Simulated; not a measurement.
# Pb (Fm-3m): ballistic conductance, part 3 of 3

Is Pb (Fm-3m) a good ballistic conductor?

unnamed code; plane-wave DFT, LDA, PAW files; ballistic transport by layer matching (Landauer), zero bias.

So far, lead conductance per cell (G₀): step 3 (current along the normal of (100)) 1.55.

### 7. Sums over the Fermi surface

This step: plane-wave DFT, LDA, PAW files; ballistic transport by layer matching (Landauer), zero bias; Drude sums at 300 K from the states by energy.

This step gave:

| Item | Value |
| --- | --- |
| neutral level | 0.002866 eV from the run's Fermi level |
| DOS at the Fermi level | 0.5054 states/eV a cell |
| DOS at the Fermi level per atom | 0.5054 states/eV an atom |
| plasma energies | 9.363, 9.363, 9.363 eV |
| r.m.s. Fermi speed | 1418734 m/s |
| resistivity × relaxation time, principal values | 5.58e-22, 5.58e-22, 5.58e-22 Ω m s |
| resistivity × relaxation time | 5.58e-22 Ω m s |

Conductivity over relaxation time, 300 K, Cartesian axes of the cell (S/(m s)):

```
1791580000000000131072                      0                      0
                     0 1791580000000000131072                      0
                     0                      0 1791580000000000131072
```

Density of states, thermal kernel of 300 K against energy, zero at the neutral level; read off at these points:

```
energy (eV)  density of states, thermal kernel of 300 K (states/eV a cell)
      -1.50                                                          0.415
      -1.35                                                          0.430
      -1.20                                                          0.460
      -1.05                                                          0.478
      -0.95                                                          0.486
      -0.80                                                          0.495
      -0.65                                                          0.502
      -0.50                                                          0.505
      -0.35                                                          0.507
      -0.20                                                          0.507
      -0.05                                                          0.506
       0.00                                                          0.505
       0.05                                                          0.505
       0.20                                                          0.503
       0.35                                                          0.528
       0.50                                                          0.548
       0.65                                                          0.564
       0.80                                                          0.578
       0.95                                                          0.593
       1.05                                                          0.602
       1.20                                                          0.618
       1.35                                                          0.635
       1.50                                                          0.655
```

Table of squared plasma energy, xx = yy = zz by chemical potential, zero at the neutral level:

```
chemical potential (eV)  squared plasma energy, xx = yy = zz (eV²)
                  -1.50                                       55.1
                  -1.40                                       57.0
                  -1.35                                       58.5
                  -1.25                                       61.4
                  -1.20                                       62.8
                  -1.10                                       65.5
                  -1.00                                       68.1
                  -0.95                                       69.4
                  -0.85                                       71.8
                  -0.75                                       74.1
                  -0.70                                       75.2
                  -0.60                                       77.3
                  -0.55                                       78.3
                  -0.45                                       80.3
                  -0.35                                       82.1
                  -0.30                                       83.0
                  -0.20                                       84.7
                  -0.10                                       86.2
                  -0.05                                       87.0
                   0.00                                       87.7
                   0.05                                       88.3
                   0.10                                       89.0
                   0.20                                       90.2
                   0.30                                       91.5
                   0.35                                       92.3
                   0.45                                       94.3
                   0.55                                       96.5
                   0.60                                       97.7
                   0.70                                        100
                   0.75                                        101
                   0.85                                        104
                   0.95                                        107
                   1.00                                        108
                   1.10                                        111
                   1.20                                        113
                   1.25                                        115
                   1.35                                        117
                   1.40                                        118
                   1.50                                        121
```

The last column is rho x lambda for a spherical Fermi surface alone. Sharvin, by row:

```
   run  G per area (S/m²)  0.75 / (G per area) (Ω m²)
hkl100            9.80e14                    7.66e-16
hkl110            8.96e14                    8.37e-16
hkl111            9.29e14                    8.07e-16
hkl221            9.33e14                    8.04e-16
```

### 8. Current along the normal of (100), with changed settings

The same run once more with an input made wrong on purpose.

This step: plane-wave DFT, LDA, PAW files; ballistic transport by layer matching (Landauer), zero bias; changed: kpoints.mp_grid.grid = [1, 1, 1], scf.max_iter = 60.

System of this step: Pb. The structure is cubic, space group Fm-3m (No. 225). The conventional cell has a = 4.950 Å, b = 4.950 Å, c = 4.950 Å, α = 90.00°, β = 90.00°, γ = 90.00°. Nearest to Pb lie 12 Pb at 3.50 Å. built on the (1 0 0) plane.

input.yaml

```yaml
crystal:
  lattice:
    - [3.5002068511, 0.0, 0.0]
    - [0.0, 3.5002068511, 0.0]
    - [0.0, 0.0, 4.95004]
  atoms:
    - { symbol: Pb, position: [0.0, 0.0, 0.0] }
    - { symbol: Pb, position: [0.5, 0.5, 0.5] }
hamiltonian:
  xc: lda
scf:
  occupations: { method: fermi_dirac, width: 0.1 }
  max_iter: 60
kpoints:
  mp_grid: { grid: [1, 1, 1] }
output:
  transmission:
    leads: [[0, 0]]
    kmesh: [24, 24]
    e_range: [-0.27, 0.27]
    de: 0.036
```

The run is started by

```console
dft run input.yaml --threads 2 --pin off --max-ram 4096MiB --backend cpu --events-out ev --progress --plain --runs-dir out
```

Numbers of over 12 decimals in the logs are rounded to 6 here.

What it wrote:

```text
[...]
Crystal: 2 atoms, lattice volume = 60.645 Å³
Basis set: ecut = 420 eV, 1197 PW (Γ)
Bands: 18, of which v1, the nominal top of the filled ones, is band 14 counted from 1 (13 counted from 0)
Symmetry: 32 space group operations
[...]
k-points: 1
[...]
SCF iter   1: F=—  HF=-23203.603369 eV  |F-HF|=—  |Δ(HF+E_count)|=         —  Δρ=2.01e-2  dr2=2.15e-1  ethr=1.77e-3  ⟨swp⟩=5.0  Hψ=78  notcnv=0
[...]
SCF iter   7: F=-23203.560840 eV  HF=-23203.560840 eV  |F-HF|=1.65e-8  |Δ(HF+E_count)|=   1.08e-7  Δρ=9.40e-6  dr2=7.36e-8  ethr=3.57e-10  ⟨swp⟩=3.0  Hψ=70  notcnv=0
SCF 1 converged in 7 iterations: F = -23203.560840 eV  dr2 = 7.36e-8
[...]
transmission: 70 of 637 steps passed
transmission: 133 of 637 steps passed
[...]
transmission: 637 of 637 steps passed
SCF converged after 7 iterations
Free energy (F): -23203.560840 eV
[...]
Internal energy: -23203.283581 eV  (E = F + TS)
E sigma→0 (E₀):  -23203.422211 eV
Entropy (-TS):   -0.277259 eV (-138.629 meV/atom)
Fermi energy:    12.586804 eV
[...]
--- Band table (eV) ---
  k-point 0: bands = [... 10 lower, -1.1795, 3.7815, 7.4303, 12.5868, 12.5868, 16.1573, 17.3414, 17.8268]
--- Transmission ---
  basis      : 109 plane waves across, 7 finite elements along
  points     : 91, standing for a mesh of 24 x 24
[...]
crystal 0  : Pb2, at the sites [0, 0], period 4.9500 Å: whole cells are its period
[...]
filled         : the energies don't show the level at which it is neutral, so that its conductances can be far off (widen output.transmission.e_range or lay more layers, and without a second SCF fill by fermi_dirac at their temperature on more k-points)
    channels       : 2.189236e0 a spin
[...]
```

Elapsed: 3.2 min, on 2 threads of Arm Neoverse N1, shared host; peak memory 0.33 GiB; 6.2 min of CPU time.

Residual by cycle:

cycle, log10 residual and a bar from the least value:
```
        1       -0.7 ##############################
        2       -1.0 ############################
        3       -2.3 ######################
        4       -3.6 ################
        5       -4.6 ############
        6       -5.7 #######
        7       -7.1
```

The run finished. A setting was moved off its sound value on purpose, so it serves as a test and not as the result.

The fault put into the input: one k-point for a small cell (kpoints.mp_grid.grid = [1, 1, 1]).

Side by side:

```
                                quantity   this run  sound run  difference
                        free energy (eV)  -23203.56  -23204.70        1.14
            energy at zero smearing (eV)  -23203.42  -23204.68        1.26
                       Fermi energy (eV)     12.587     10.619        1.97
ballistic conductance of the lead (S/m²)   1.379e15   9.795e14      4.0e14
          lead conductance per cell (G₀)     2.1808     1.5488       0.632
```

One result that differs is the ballistic conductance of the lead, 1.4e15 S/m² against 9.8e14 S/m².

### 9. Current along the normal of (100), with changed settings (run 2)

The run is repeated with changed settings as a check of sensitivity.

This step: plane-wave DFT, LDA, PAW files; ballistic transport by layer matching (Landauer), zero bias; changed: output.transmission.kmesh = [18, 18].

input.yaml, the sections that differ from step 8:

```yaml
scf:
  occupations: { method: fermi_dirac, width: 0.1 }
kpoints:
  mp_grid: { grid: [11, 11, 8] }
output:
  transmission:
    leads: [[0, 0]]
    kmesh: [18, 18]
    e_range: [-0.27, 0.27]
    de: 0.036
# crystal, hamiltonian: as in step 8
```

What it wrote:

```text
[...]
Crystal: 2 atoms, lattice volume = 60.645 Å³
Basis set: ecut = 420 eV, 1197 PW (Γ)
Bands: 18, of which v1, the nominal top of the filled ones, is band 14 counted from 1 (13 counted from 0)
Symmetry: 32 space group operations
[...]
k-points: 105 of 968
[...]
SCF iter   1: F=—  HF=-23204.707776 eV  |F-HF|=—  |Δ(HF+E_count)|=         —  Δρ=4.74e-3  dr2=7.41e-3  ethr=1.77e-3  ⟨swp⟩=6.8  Hψ=20296  notcnv=0  defer=50
[...]
SCF iter   7: F=-23204.703588 eV  HF=-23204.703588 eV  |F-HF|=8.33e-10  |Δ(HF+E_count)|=   7.62e-8  Δρ=1.53e-6  dr2=1.06e-9  ethr=3.57e-10  ⟨swp⟩=7.8  Hψ=9402  notcnv=0
SCF 1 converged in 7 iterations: F = -23204.703588 eV  dr2 = 1.06e-9
[...]
transmission: 42 of 385 steps passed
transmission: 77 of 385 steps passed
[...]
transmission: 385 of 385 steps passed
SCF converged after 7 iterations
Free energy (F): -23204.703588 eV
[...]
Internal energy: -23204.663461 eV  (E = F + TS)
E sigma→0 (E₀):  -23204.683524 eV
Entropy (-TS):   -0.040127 eV (-20.064 meV/atom)
Fermi energy:    10.618785 eV
[...]
--- Band table (eV; the first three rows and the last of 105) ---
  k-point 0: bands = [... 10 lower, -1.1951, 3.7937, 7.3263, 12.6067, 12.6067, 16.0637, 17.3400, 17.9280, ... 4 higher]
  k-point 1: bands = [... 10 lower, -1.0951, 3.2679, 7.9989, 12.7328, 12.7328, 16.1878, 17.2711, 17.3978, ... 4 higher]
  k-point 2: bands = [... 10 lower, -0.7952, 2.2658, 9.4284, 13.1059, 13.1059, 15.9510, 16.5431, 16.5431, ... 4 higher]
  k-point 104: bands = [... 10 lower, 3.7899, 3.7899, 9.0513, 9.0513, 9.2864, 9.2864, 11.2937, 11.2937, ... 4 higher]
--- Transmission ---
  basis      : 109 plane waves across, 7 finite elements along
  points     : 55, standing for a mesh of 18 x 18
[...]
crystal 0  : Pb2, at the sites [0, 0], period 4.9500 Å: whole cells are its period
[...]
filled         : 1.3 meV under the level at which it is neutral
    channels       : 1.589506e0 a spin
[...]
slowest decay  : 0.0111 /Å at (0.4444, 0.1667)
```

The job ended after 1.9 min (2 threads; peak memory 0.36 GiB).

Residual by cycle:

cycle, log10 residual and a bar from the least value:
```
        1       -2.1 ##############################
        2       -2.6 ############################
        3       -3.7 #######################
        4       -4.8 ##################
        5       -5.5 ###############
        6       -6.8 ##########
        7       -9.0
```

The run finished with changed settings (output.transmission.kmesh = [18, 18]); it serves as a test.

The two runs compared:

```
                                quantity  this run  sound run  difference
ballistic conductance of the lead (S/m²)  9.995e14   9.795e14      2.0e13
          lead conductance per cell (G₀)    1.5804     1.5488      0.0316
```

### 10. Results

| Quantity | Value |
| --- | --- |
| Sharvin conductance along the normal of (100) | 9.8e14 S/m² |
| Sharvin conductance along the normal of (110) | 9.0e14 S/m² |
| Sharvin conductance along the normal of (111) | 9.3e14 S/m² |
| Sharvin conductance along the normal of (221) | 9.3e14 S/m² |
| DOS at the Fermi level per atom | 0.505 states/eV an atom |
| r.m.s. Fermi speed | 1.4e6 m/s |
| resistivity × relaxation time | 5.6e-22 Ω m s |

Pb (Fm-3m) conducts ballistically at 0.90 to 0.98×10¹⁵ S/m², near copper's free-electron value, G0 k_F²/4π = 1.14×10¹⁵ S/m² for k_F = 1.36 Å⁻¹. The mean over these directions is 0.93×10¹⁵ S/m²; for a spherical Fermi surface 3/(4 G/A) would give ρλ = 8.0×10⁻¹⁶ Ω m², and narrow wires want a small ρλ. The best direction conducts 9.3 % more than the worst; with an error estimate of up to 6.2 % on each value, that isn't resolved. This Fermi surface has several sheets, so the spherical formula is a guide alone. With the measured resistivity, 21.3 µΩ cm at 300 K (CRC Handbook of Chemistry and Physics, 84th ed., 2003, Electrical Resistivity of Pure Metals), ρτ gives a relaxation time of 2.6 fs and a mean free path near 3.7 nm. A ballistic conductance counts channels; it says nothing of how often electrons scatter. Spin-orbit coupling is left out, which matters for Pb.

[Logs are printed without paths, hosts, clocks, repeated set-up lines and the standing remarks that a program may print on its own settings, such as how far it seeks lower states.]

[Hosts, paths, dates, database ids (printed as entryN), source tags and the programs' standing remarks are cut or masked in the printed files.]
